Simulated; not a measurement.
# Meshes and cutoff for the phonons of GaN (Fm-3m), part 3 of 3

Wanted: convergence of the phonons of GaN (Fm-3m) against cost.

DFT LDA, scalar-relativistic, plane waves, PAW.

So far. Step 11 (Another k mesh, q mesh 2×2×2): The highest optical mode at the zone centre (no LO-TO term) is 256.1 cm⁻¹, +0.0 cm⁻¹ against the base run. Step 12 (Another k mesh, k-mesh 24×24×24, q mesh 2×2×2): The highest optical mode at the zone centre (no LO-TO term) is 256.1 cm⁻¹, +0.0 cm⁻¹ against the base run. The relaxed cell has a = 4.181 Å (conventional setting).

## 14. Another cutoff, cutoff 170 eV, q mesh 2×2×2

The cutoff is set to 170 eV on a small fixed q mesh.

The input, input.yaml:

```yaml
crystal:
  lattice:
    - [0.0, 2.0905020241, 2.0905020241]
    - [2.0905020241, 0.0, 2.0905020241]
    - [2.0905020241, 2.0905020241, 0.0]
  atoms:
    - { symbol: Ga, position: [0.0, 0.0, 0.0] }
    - { symbol: "N", position: [0.5, 0.5, 0.5] }
kpoints:
  mp_grid: { grid: [16, 16, 16] }
hamiltonian:
  xc: lda
scf:
  occupations: { method: fixed }
output:
  eigenvalues: true
phonons:
  method: dfpt
  qmesh: [2, 2, 2]
  temperatures: { t_max: 1000, t_step: 50 }
  qpath:
    path:
      - [[0.0, 0.0, 0.0], [0.5, 0.0, 0.5], [0.625, 0.25, 0.625]]
      - [[0.375, 0.375, 0.75], [0.0, 0.0, 0.0], [0.5, 0.5, 0.5], [0.5, 0.25, 0.75], [0.5, 0.0, 0.5]]
    npoints: 10
basis:
  ecutwfc: 170
```

Command:

```console
dft run input.yaml --threads 4 --pin off --max-ram 7168MiB --backend cpu --events-out ev --progress --plain --runs-dir out
```

Numbers of over 12 decimals in the logs are rounded to 6 here.

Output:

```text
Warning: basis.ecutwfc = 170 eV is below the records' recommended 420 eV, and the density's cutoff is lower with it unless basis.ecutrho_ratio is high enough to keep the records' density cutoff: compare with a run at a higher cutoff
Engine: dft, aarch64-unknown-linux-gnu
Pseudopotentials: kind: paw
Pseudopotential: Ga, paw, valence charge 13, recommended cutoff 420 eV (normal), Ga.paw
Pseudopotential: N, paw, valence charge 5, recommended cutoff 420 eV (normal), N.paw
Functional definition: SPW92
  exchange = slater_x
  correlation = pw_c
Crystal: 2 atoms, lattice volume = 18.272 Å³
Basis set: ecut = 170 eV, 89 PW (Γ), exchange–correlation on 30×30×30 points (8 copies of the dense FFT grid, shifted against one another)
Bands: 13, of which v1, the nominal top of the filled ones, is band 9 counted from 1 (8 counted from 0)
Symmetry: 48 space group operations
k-points: 145 of 4096
Non-local potential: Ga, projectors of the file, l = 0: 2, l = 1: 2, l = 2: 3, l = 3: 1
Non-local potential: N, projectors of the file, l = 0: 2, l = 1: 2, l = 2: 1
PAW form: soft (Blöchl's): semilocal exchange-correlation on the pseudo side does not see the compensation charge
PAW frozen core: Ga, regenerated for the run's functional, and the local potential with it (the file was generated under x = pbe(κ = 0.804, μ = 0.219515), c = pbe(β = 0.066725))
PAW frozen core: N, regenerated for the run's functional, and the local potential with it (the file was generated under x = pbe(κ = 0.804, μ = 0.219515), c = pbe(β = 0.066725))
PAW one-centre angular grid: Ga, 590 points (default); XC on 64 Gauss nodes
PAW one-centre angular grid: N, 110 points (default); XC on 64 Gauss nodes
Initial density: superposition of atomic densities (neutral atoms: chi_scale 0, normalization atom), corrected by the library's trained network
Initial wavefunctions: pseudopotential atomic-orbital guess
Functional: x = slater, c = lda
SCF iter   1: F=—  HF=-4061.051178 eV  |F-HF|=—  |Δ(HF+E_count)|=         —  Δρ=2.24e-1  dr2=4.22e0  ethr=1.77e-3  ⟨swp⟩=3.2  Hψ=8186  notcnv=0  defer=137
preconditioner: auto → none  [insulator: Δε(μ)=0.056 eV  Ē_g=19.696 eV  n_scr=8 (ndim 8)  ℏωp=36.9 eV  f_vac=0.002  ε∞_Penn≈4.5]
SCF iter   2: F=—  HF=-4053.642745 eV  |F-HF|=—  |Δ(HF+E_count)|=    7.41e0  Δρ=3.81e-2  dr2=7.67e-2  ethr=1.77e-3  ⟨swp⟩=3.0  Hψ=5636  notcnv=0  defer=1
SCF iter   3: F=—  HF=-4053.036914 eV  |F-HF|=—  |Δ(HF+E_count)|=   6.06e-1  Δρ=1.79e-2  dr2=4.06e-2  ethr=4.26e-4  ⟨swp⟩=2.0  Hψ=3572  notcnv=0  defer=271
SCF iter   4: F=—  HF=-4053.021268 eV  |F-HF|=—  |Δ(HF+E_count)|=   1.56e-2  Δρ=1.19e-2  dr2=2.66e-2  ethr=2.26e-4  ⟨swp⟩=2.0  Hψ=2766  notcnv=0  defer=284
SCF iter   5: F=—  HF=-4053.012654 eV  |F-HF|=—  |Δ(HF+E_count)|=   8.61e-3  Δρ=1.30e-3  dr2=1.17e-4  ethr=1.48e-4  ⟨swp⟩=2.0  Hψ=2629  notcnv=0  defer=285
[...]
── the response to a field inside a basis, on 16×16×16 k-points: an SCF that follows is theirs, and a resumed run solves both again ──
Bands: 10, of which v1, the nominal top of the filled ones, is band 9 counted from 1 (8 counted from 0)
k-points: 408 of 4096 (irreducible under 12 space group operations)
[...]
Eigensolver: Dense (408 Hₖ)
[...]
SCF 1 converged in 7 iterations: F = -4078.644696 eV  dr2 = 6.29e-8
[...]
DFPT response loops at Γ: mixed as the last ones told, above
response: filled and empty bands overlap between k-points by at least 1.837750 eV. The response is that of the bands as a fill by count takes them. With its lowest levels filled, this crystal is a metal, whose carriers screen fields and displacements
NSCF: frozen V_eff on 145 k-points
NSCF: frozen V_eff on 349 k-points
DFPT response loops at q = (0, 0, 0) (fractional): mixed as the last ones told, above
NSCF: frozen V_eff on 2196 k-points
Formed ahead of the stop:
  ε∞ (high-frequency dielectric tensor):
        8.117537     0.000000    -0.000000
        0.000000     8.117537     0.000000
       -0.000000     0.000000     8.117537
  Born effective charges Z* (e; rows j = field, columns β = displacement):
    site 0:
         3.36235   -0.00000   -0.00000
        -0.00000    3.36235    0.00000
         0.00000    0.00000    3.36235
    site 1:
        -3.36235    0.00000    0.00000
         0.00000   -3.36235   -0.00000
        -0.00000   -0.00000   -3.36235
Step failed. What follows is not a result of the run: it is the report of the last solve that finished, which converged after 9 SCF iterations.
Free energy (F): -4053.012607 eV
Harris-Foulkes:  -4053.012607 eV  (|F-HF|=0.00e0)
Internal energy: -4053.012607 eV  (E = F + TS)
E sigma→0 (E₀):  -4053.012607 eV
Fermi energy:    14.591198 eV
--- Per-component energies (eV) ---
  E_band       = -30.524389
  E_kinetic    = 275.343361
  E_local      = -1605.047577  (includes V_loc(G=0)·N_el)
  E_nonlocal   = 525.919622
  E_hartree    = 746.117599
  E_xc         = -135.261853
  E_vxc        = -143.692760  (∫ρ·V_xc dr)
  E_paw        = -2086.307959  (= ΣΔE_a)
  E_vpaw       = -575.334159  (= ΣTr[D̂ρ^β])
  E_aug_tail   = 0.051973  (compensation charges beyond the density's cutoff)
  E_ewald      = -1775.636297
  E_core_change = 1.808524  (= ΣΔE_core)
  E_smearing   = -0.000000  (= −TS)
  E_closure    = 0.000000  (closes the sum)
  Σ components = -4053.012607   (vs F -4053.012607, Δ=0.00e0)
--- Band table (eV; the first three rows and the last of 145) ---
  k-point 0: bands = [... 5 lower, -5.1986, 13.4548, 13.4548, 13.4548, 14.3213, 28.3244, 28.3244, 28.3244]
  k-point 1: bands = [... 5 lower, -5.1254, 12.1522, 13.3093, 13.3093, 15.2538, 27.0953, 27.7446, 27.7446]
  k-point 2: bands = [... 5 lower, -4.9053, 10.8100, 13.0970, 13.0970, 16.4348, 25.2850, 26.6263, 26.6263]
  k-point 144: bands = [... 5 lower, -0.6338, 7.3497, 7.3497, 8.1564, 18.6843, 22.5411, 24.0517, 24.0517]
End of that report.
Error: the response at this wavevector couples the highest filled band at k = (0, 0, 0) + q (solve channel 0), 14.591198 eV, to an empty band under it a wavevector away, 14.321293 eV, and its solver takes only pairs whose filled levels lie under their empty ones. Fill the bands by a smearing (scf.occupations.method), at a wavevector that carries the k mesh onto itself
```

Run time: 40 s. Hardware: 4 threads of Arm Neoverse N1, shared host; peak memory 0.7 GiB.

The run ended with an error after its SCF cycle had converged; no result of it is taken.

## 15. Another cutoff, cutoff 230 eV, q mesh 2×2×2

The cutoff is set to 230 eV on a small fixed q mesh.

Edit input.yaml of step 14 so:

```diff
@@ -26,2 +26,2 @@
 basis:
-  ecutwfc: 170
+  ecutwfc: 230
```

Output:

```text
[...]
Crystal: 2 atoms, lattice volume = 18.272 Å³
Basis set: ecut = 230 eV, 137 PW (Γ), exchange–correlation on 30×30×30 points (8 copies of the dense FFT grid, shifted against one another)
Bands: 13, of which v1, the nominal top of the filled ones, is band 9 counted from 1 (8 counted from 0)
Symmetry: 48 space group operations
k-points: 145 of 4096
[...]
SCF iter   1: F=—  HF=-4077.520392 eV  |F-HF|=—  |Δ(HF+E_count)|=         —  Δρ=5.91e-2  dr2=3.28e-1  ethr=1.77e-3  ⟨swp⟩=3.3  Hψ=8764  notcnv=0  defer=282
[...]
SCF iter   8: F=-4076.863973 eV  HF=-4076.863973 eV  |F-HF|=4.55e-13  |Δ(HF+E_count)|=  2.14e-11  Δρ=4.88e-8  dr2=1.93e-13  ethr=1.00e-12  ⟨swp⟩=5.2  Hψ=7473  notcnv=0
SCF 1 converged in 8 iterations: F = -4076.863973 eV  dr2 = 1.93e-13
[...]
k-points: 349 of 4096 (irreducible under 8 space group operations, time reversal used)
[...]
SCF iter   1: F=—  HF=-4076.863973 eV  |F-HF|=—  |Δ(HF+E_count)|=         —  Δρ=4.22e-8  dr2=1.32e-13  ethr=1.06e-9  ⟨swp⟩=3.0  Hψ=30419  notcnv=0  defer=663
eigensolver tolerance schedule: the retry pair's looser diagonalisation over-reported the residual by 1451621.18 of it (diagonalisation noise at 0.99 of the residual, at the tolerance the schedule requests for it); recorded, not acted on — ethr = c·dr2/N_el stays at c = 1.0e-1
[...]
SCF iter   2: F=-4076.863973 eV  HF=-4076.863973 eV  |F-HF|=0.00e0  |Δ(HF+E_count)|=  1.05e-10  Δρ=2.32e-8  dr2=3.80e-14  ethr=1.00e-12  ⟨swp⟩=4.0  Hψ=14624  notcnv=0
SCF 2 converged in 2 iterations: F = -4076.863973 eV  dr2 = 3.80e-14
[...]
SCF converged after 8 iterations
Free energy (F): -4076.863973 eV
[...]
Internal energy: -4076.863973 eV  (E = F + TS)
E sigma→0 (E₀):  -4076.863973 eV
Fermi energy:    13.265678 eV
[...]
--- Band table (eV; the first three rows and the last of 145) ---
  k-point 0: bands = [... 5 lower, -2.3997, 12.8913, 12.8913, 12.8913, 15.6315, 28.5532, 28.5532, 28.5532]
  k-point 1: bands = [... 5 lower, -2.6518, 12.2045, 12.7563, 12.7563, 16.1006, 26.8493, 27.9640, 27.9640]
  k-point 2: bands = [... 5 lower, -2.6600, 11.0576, 12.7592, 12.7592, 16.9713, 25.1879, 26.9418, 26.9418]
  k-point 144: bands = [... 5 lower, 1.4419, 7.8144, 7.8144, 8.4402, 18.5088, 23.2474, 24.0322, 24.0322]
[...]
ASR residual: 4.379e-5 → 0.000e0 eV/Å²; symmetrization residual: 7.943e-7 eV/Å²
  ASR residual per site (eV/Å²): 2.07e-6 4.38e-5
  Γ frequencies (cm⁻¹): 0.00 0.00 0.00 449.98 449.98 449.98
  Unit cell's response to a homogeneous field, on a k mesh of 16×16×16: 1 representative field direction (Σ response iterations 6)
  ε∞ (high-frequency dielectric tensor):
        8.252816    -0.000000    -0.000000
        0.000000     8.252816    -0.000000
        0.000000     0.000000     8.252816
  ε⁰ (static dielectric tensor): not given — the deck does not say what the cell's rigid motions are, and on a molecule in a box or a wire the rigid rotations would enter the sum over the modes at Γ. For a crystal or a slab, whose only rigid motions are the translations, set phonons.rigid_motions: translations.
  Born effective charges Z* (e; rows j = field, columns β = displacement):
    site 0:
         3.54782   -0.00000    0.00000
         0.00000    3.54782    0.00000
        -0.00000    0.00000    3.54782
    site 1:
        -3.54782    0.00000   -0.00000
        -0.00000   -3.54782   -0.00000
         0.00000   -0.00000   -3.54782
  Z* charge neutrality: 4.552e-5 e pre-enforcement
[...]
optical modes at Γ without the LO–TO term, one row a degenerate level:
      ω (cm⁻¹)  modes    IR ((D/Å)²/amu)
        449.98      3            74.6905
  optical modes at Γ + LO–TO along q̂ = [1.0000, 0.0000, 0.0000]:
      ω (cm⁻¹)  modes    IR ((D/Å)²/amu)
        449.98      2            49.7937
        744.73      1            24.8968
  optical modes at Γ + LO–TO along q̂ = [0.0000, 1.0000, 0.0000]:
      ω (cm⁻¹)  modes    IR ((D/Å)²/amu)
        449.98      2            49.7937
        744.73      1            24.8968
  optical modes at Γ + LO–TO along q̂ = [0.0000, 0.0000, 1.0000]:
      ω (cm⁻¹)  modes    IR ((D/Å)²/amu)
        449.98      2            49.7937
        744.73      1            24.8968
--- Phonons (arbitrary-q DFPT): 3 irreducible q on the 2×2×2 mesh ---
[...]
interpolated dispersion: 63 rows × 6 modes
[...]
```

Run time: 46 s. Hardware: 4 threads; peak memory 0.75 GiB; 2.5 min of CPU time.

The run finished; it serves as a test, and its numbers are not taken as the result.

## 16. Another cutoff, cutoff 290 eV, q mesh 2×2×2

The cutoff is set to 290 eV on a small fixed q mesh.

Edit input.yaml of step 15 so:

```diff
@@ -26,2 +26,2 @@
 basis:
-  ecutwfc: 230
+  ecutwfc: 290
```

Output:

```text
[...]
Crystal: 2 atoms, lattice volume = 18.272 Å³
Basis set: ecut = 290 eV, 181 PW (Γ), exchange–correlation on 36×36×36 points (8 copies of the dense FFT grid, shifted against one another)
Bands: 13, of which v1, the nominal top of the filled ones, is band 9 counted from 1 (8 counted from 0)
Symmetry: 48 space group operations
k-points: 145 of 4096
[...]
SCF iter   1: F=—  HF=-4080.668900 eV  |F-HF|=—  |Δ(HF+E_count)|=         —  Δρ=2.35e-2  dr2=7.33e-2  ethr=1.77e-3  ⟨swp⟩=3.8  Hψ=8364  notcnv=0  defer=265
[...]
SCF iter   7: F=-4080.628783 eV  HF=-4080.628783 eV  |F-HF|=9.09e-13  |Δ(HF+E_count)|=   1.20e-9  Δρ=1.87e-7  dr2=1.99e-12  ethr=1.00e-12  ⟨swp⟩=5.1  Hψ=10667  notcnv=0
SCF 1 converged in 7 iterations: F = -4080.628783 eV  dr2 = 1.99e-12
[...]
k-points: 349 of 4096 (irreducible under 8 space group operations, time reversal used)
[...]
SCF iter   2: F=-4080.628783 eV  HF=-4080.628783 eV  |F-HF|=9.09e-13  |Δ(HF+E_count)|=  1.78e-10  Δρ=1.20e-7  dr2=1.38e-12  ethr=1.00e-12  ⟨swp⟩=4.6  Hψ=14830  notcnv=0
SCF 2 converged in 2 iterations: F = -4080.628783 eV  dr2 = 1.38e-12
[...]
SCF converged after 7 iterations
Free energy (F): -4080.628783 eV
[...]
Internal energy: -4080.628783 eV  (E = F + TS)
E sigma→0 (E₀):  -4080.628783 eV
Fermi energy:    13.441799 eV
[...]
--- Band table (eV; the first three rows and the last of 145) ---
  k-point 0: bands = [... 5 lower, -0.8589, 12.9154, 12.9154, 12.9154, 15.9753, 28.3925, 28.3925, 28.3925]
  k-point 1: bands = [... 5 lower, -0.8645, 12.3855, 12.9270, 12.9270, 16.4161, 26.8895, 28.0671, 28.0671]
  k-point 2: bands = [... 5 lower, -0.8860, 11.2141, 12.9456, 12.9456, 17.2408, 25.1666, 27.0402, 27.0402]
  k-point 144: bands = [... 5 lower, 2.1860, 7.8234, 7.8234, 8.5789, 18.6088, 23.4155, 23.8456, 23.8456]
[...]
ASR residual: 9.402e-5 → 0.000e0 eV/Å²; symmetrization residual: 1.073e-6 eV/Å²
  ASR residual per site (eV/Å²): 4.75e-5 9.40e-5
  Γ frequencies (cm⁻¹): 0.00 0.00 0.00 291.58 291.58 291.58
[...]
ε∞ (high-frequency dielectric tensor):
        8.000363     0.000000    -0.000000
        0.000000     8.000363    -0.000000
        0.000000    -0.000000     8.000363
[...]
Born effective charges Z* (e; rows j = field, columns β = displacement):
    site 0:
         3.56346   -0.00000   -0.00000
         0.00000    3.56346    0.00000
        -0.00000    0.00000    3.56346
    site 1:
        -3.56346    0.00000    0.00000
        -0.00000   -3.56346   -0.00000
         0.00000   -0.00000   -3.56346
  Z* charge neutrality: 5.947e-5 e pre-enforcement
[...]
optical modes at Γ without the LO–TO term, one row a degenerate level:
      ω (cm⁻¹)  modes    IR ((D/Å)²/amu)
        291.58      3            75.3508
  optical modes at Γ + LO–TO along q̂ = [1.0000, 0.0000, 0.0000]:
      ω (cm⁻¹)  modes    IR ((D/Å)²/amu)
        291.58      2            50.2339
        671.93      1            25.1169
  optical modes at Γ + LO–TO along q̂ = [0.0000, 1.0000, 0.0000]:
      ω (cm⁻¹)  modes    IR ((D/Å)²/amu)
        291.58      2            50.2339
        671.93      1            25.1169
  optical modes at Γ + LO–TO along q̂ = [0.0000, 0.0000, 1.0000]:
      ω (cm⁻¹)  modes    IR ((D/Å)²/amu)
        291.58      2            50.2339
        671.93      1            25.1169
--- Phonons (arbitrary-q DFPT): 3 irreducible q on the 2×2×2 mesh ---
[...]
interpolated dispersion: 63 rows × 6 modes
[...]
```

The job ended after 58 s (4 threads; peak memory 0.82 GiB).

The run finished; it serves as a test, and its numbers are not taken as the result.

## 17. Another cutoff, cutoff 360 eV, q mesh 2×2×2

The cutoff is set to 360 eV on a small fixed q mesh.

Edit input.yaml of step 16 so:

```diff
@@ -26,2 +26,2 @@
 basis:
-  ecutwfc: 290
+  ecutwfc: 360
```

Output:

```text
[...]
Crystal: 2 atoms, lattice volume = 18.272 Å³
Basis set: ecut = 360 eV, 283 PW (Γ), exchange–correlation on 40×40×40 points (8 copies of the dense FFT grid, shifted against one another)
Bands: 13, of which v1, the nominal top of the filled ones, is band 9 counted from 1 (8 counted from 0)
Symmetry: 48 space group operations
k-points: 145 of 4096
[...]
optical modes at Γ + LO–TO along q̂ = [0.0000, 1.0000, 0.0000]:
      ω (cm⁻¹)  modes    IR ((D/Å)²/amu)
        241.78      2            49.8692
        651.79      1            24.9346
  optical modes at Γ + LO–TO along q̂ = [0.0000, 0.0000, 1.0000]:
      ω (cm⁻¹)  modes    IR ((D/Å)²/amu)
        241.78      2            49.8692
        651.79      1            24.9346
--- Phonons (arbitrary-q DFPT): 3 irreducible q on the 2×2×2 mesh ---
[...]
interpolated dispersion: 63 rows × 6 modes
[...]
[key lines of the parts left out:]
SCF converged after 7 iterations
Free energy (F): -4081.154326 eV
Fermi energy:    13.417059 eV
```

It took 67 s on 4 threads; peak memory 0.9 GiB; 3.8 min of CPU time.

Frequencies (cm⁻¹) solved at each irreducible wavevector; negative means imaginary. Frequencies by wavevector, by row:

```csv
q in reciprocal lattice units,star,mode 1,mode 2,mode 3,mode 4,mode 5,mode 6
0 0 0,1,0,0,0,241.8,241.8,241.8
0 0 -0.5,4,151.1,151.1,183.9,183.9,376.9,647.6
0 -0.5 -0.5,3,165.1,165.1,255.6,426.9,426.9,588.5
```

The highest optical mode at the zone centre (no LO-TO term) is 241.8 cm⁻¹, -14.3 cm⁻¹ against the base run.

## 18. Another cutoff, cutoff 550 eV, q mesh 2×2×2

The cutoff is set to 550 eV on a small fixed q mesh.

Edit input.yaml of step 17 so:

```diff
@@ -26,2 +26,2 @@
 basis:
-  ecutwfc: 360
+  ecutwfc: 550
```

Output:

```text
[...]
Crystal: 2 atoms, lattice volume = 18.272 Å³
Basis set: ecut = 550 eV, 531 PW (Γ), exchange–correlation on 48×48×48 points (8 copies of the dense FFT grid, shifted against one another)
Bands: 13, of which v1, the nominal top of the filled ones, is band 9 counted from 1 (8 counted from 0)
Symmetry: 48 space group operations
k-points: 145 of 4096
[...]
optical modes at Γ + LO–TO along q̂ = [0.0000, 1.0000, 0.0000]:
      ω (cm⁻¹)  modes    IR ((D/Å)²/amu)
        256.42      2            49.8266
        657.56      1            24.9133
  optical modes at Γ + LO–TO along q̂ = [0.0000, 0.0000, 1.0000]:
      ω (cm⁻¹)  modes    IR ((D/Å)²/amu)
        256.42      2            49.8266
        657.56      1            24.9133
--- Phonons (arbitrary-q DFPT): 3 irreducible q on the 2×2×2 mesh ---
[...]
interpolated dispersion: 63 rows × 6 modes
[...]
[key lines of the parts left out:]
SCF converged after 8 iterations
Free energy (F): -4081.221834 eV
Fermi energy:    13.413260 eV
```

Wall time 90 s (4 threads); peak memory 1.3 GiB.

Frequencies (cm⁻¹) solved at each irreducible wavevector; negative means imaginary. Frequencies by wavevector, by row:

```csv
q in reciprocal lattice units,star,mode 1,mode 2,mode 3,mode 4,mode 5,mode 6
0 0 0,1,0,0,0,256.4,256.4,256.4
0 0 -0.5,4,155.6,155.6,195.8,195.8,378.8,647.6
0 -0.5 -0.5,3,166.8,166.8,257.6,430.5,430.5,588.3
```

The highest optical mode at the zone centre (no LO-TO term) is 256.4 cm⁻¹, +0.3 cm⁻¹ against the base run.

## 19. Outcome

| Quantity | Value |
| --- | --- |
| mean frequency, q mesh 2×2×2 | 312 cm⁻¹ |
| mean frequency, q mesh 3×3×3 | 326 cm⁻¹ |
| mean frequency, q mesh 6×6×6 | 329 cm⁻¹ |
| highest optical mode at the zone centre (no LO-TO term), k-mesh 6×6×6 | 254 cm⁻¹ |
| highest optical mode at the zone centre (no LO-TO term), k-mesh 8×8×8 | 256 cm⁻¹ |
| highest optical mode at the zone centre (no LO-TO term), k-mesh 12×12×12 | 256 cm⁻¹ |
| highest optical mode at the zone centre (no LO-TO term), k-mesh 16×16×16 | 256 cm⁻¹ |
| highest optical mode at the zone centre (no LO-TO term), k-mesh 24×24×24 | 256 cm⁻¹ |
| highest optical mode at the zone centre (no LO-TO term), cutoff 230 eV | 450 cm⁻¹ |
| highest optical mode at the zone centre (no LO-TO term), cutoff 290 eV | 292 cm⁻¹ |
| highest optical mode at the zone centre (no LO-TO term), cutoff 360 eV | 242 cm⁻¹ |
| highest optical mode at the zone centre (no LO-TO term), cutoff 550 eV | 256 cm⁻¹ |

Over the whole q mesh series, coarse runs included, the mean frequency runs from 312.0 to 328.9 cm⁻¹; from 3×3×3 on it stays within 3.2 cm⁻¹ of the finest run (6×6×6), against a tolerance of 3.3. The k mesh changes along this series too, so part of the change is its. Over the whole k mesh series, coarse runs included, the lowest mode on the q mesh (acoustic modes at Γ apart) runs from -5.0 to 155.5 cm⁻¹; from 12×12×12 on all solved modes stay within 2.3 cm⁻¹ of the finest run (24×24×24), against a tolerance of 6.5. Over the whole cutoff series, coarse runs included, the lowest mode on the q mesh (acoustic modes at Γ apart) runs from 151.1 to 213.4 cm⁻¹; the two finest runs still differ by up to 14.6 cm⁻¹ in a solved mode, so convergence is not shown. All runs share the cell relaxed at the base settings, which is not exactly at rest under another k mesh or cutoff. These are harmonic frequencies at zero temperature: anharmonic shifts, linewidths and thermal expansion are left out.

[Logs are printed without paths, hosts, clocks, repeated set-up lines and the standing remarks that a program may print on its own settings, such as how far it seeks lower states.]

[Hosts, paths, dates, database ids (printed as entryN), source tags and the programs' standing remarks are cut or masked in the printed files.]
